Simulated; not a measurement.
System: TiO2 (Rutile, P4_2/mnm), space group P4_2/mnm.

```xyz
6
Lattice="4.5481 0.0000 0.0000 0.0000 4.5481 0.0000 0.0000 0.0000 2.9172" Properties=species:S:1:pos:R:3 pbc="T T T"
Ti    0.0000    0.0000    0.0000
Ti    2.2740    2.2740    1.4586
O     1.3825    1.3825    0.0000
O     0.8916    3.6565    1.4586
O     3.1656    3.1656    0.0000
O     3.6565    0.8916    1.4586
```

Method: DFT LDA, scalar-relativistic, plane waves, PAW. Settings: cutoff 420 eV, 6×6×8 k-mesh, fixed occupations.

Activity x (w_L - w)^4 (n + 1)/w, 532 nm, 300 K; the tensors are static ones, while 532 nm light lies above the computed direct gap, where resonance would change the heights; modes without the macroscopic field alone.

Give the Raman spectrum at this level of theory.

6 atoms give 15 optical modes at Γ; symmetry groups them and decides which can show, and 2 distinct lines are stronger than 1 % of the strongest. The crystal has an inversion centre, so only even (g) modes are Raman active. The Raman spectrum is led by the line at 609 cm⁻¹ (A1g), followed by 463 (Eg).

Raman lines, with heights relative to the strongest:

| position (cm⁻¹) | label | relative intensity |
| --- | --- | --- |
| 94 | B1u | 0.0 |
| 117 | A2u | 0.0 |
| 127 | Eu | 0.0 |
| 137 | B1g | 0.2 |
| 381 | Eu | 0.0 |
| 390 | B1u | 0.0 |
| 420 | A2g | 0.0 |
| 463 | Eg | 57 |
| 486 | Eu | 0.0 |
| 609 | A1g | 100 |
| 817 | B2g | 0.1 |

Cost of the run (DFPT phonons and Raman tensors, LDA, TiO2, 6 atoms, k-mesh 6×6×8, cutoff 420 eV): 15 min of wall time on 4 threads of Arm Neoverse N1, shared host.

[Logs are printed without paths, hosts, clocks, repeated set-up lines and the standing remarks that a program may print on its own settings, such as how far it seeks lower states.]

[Hosts, paths, dates, database ids (printed as entryN), source tags and the programs' standing remarks are cut or masked in the printed files.]
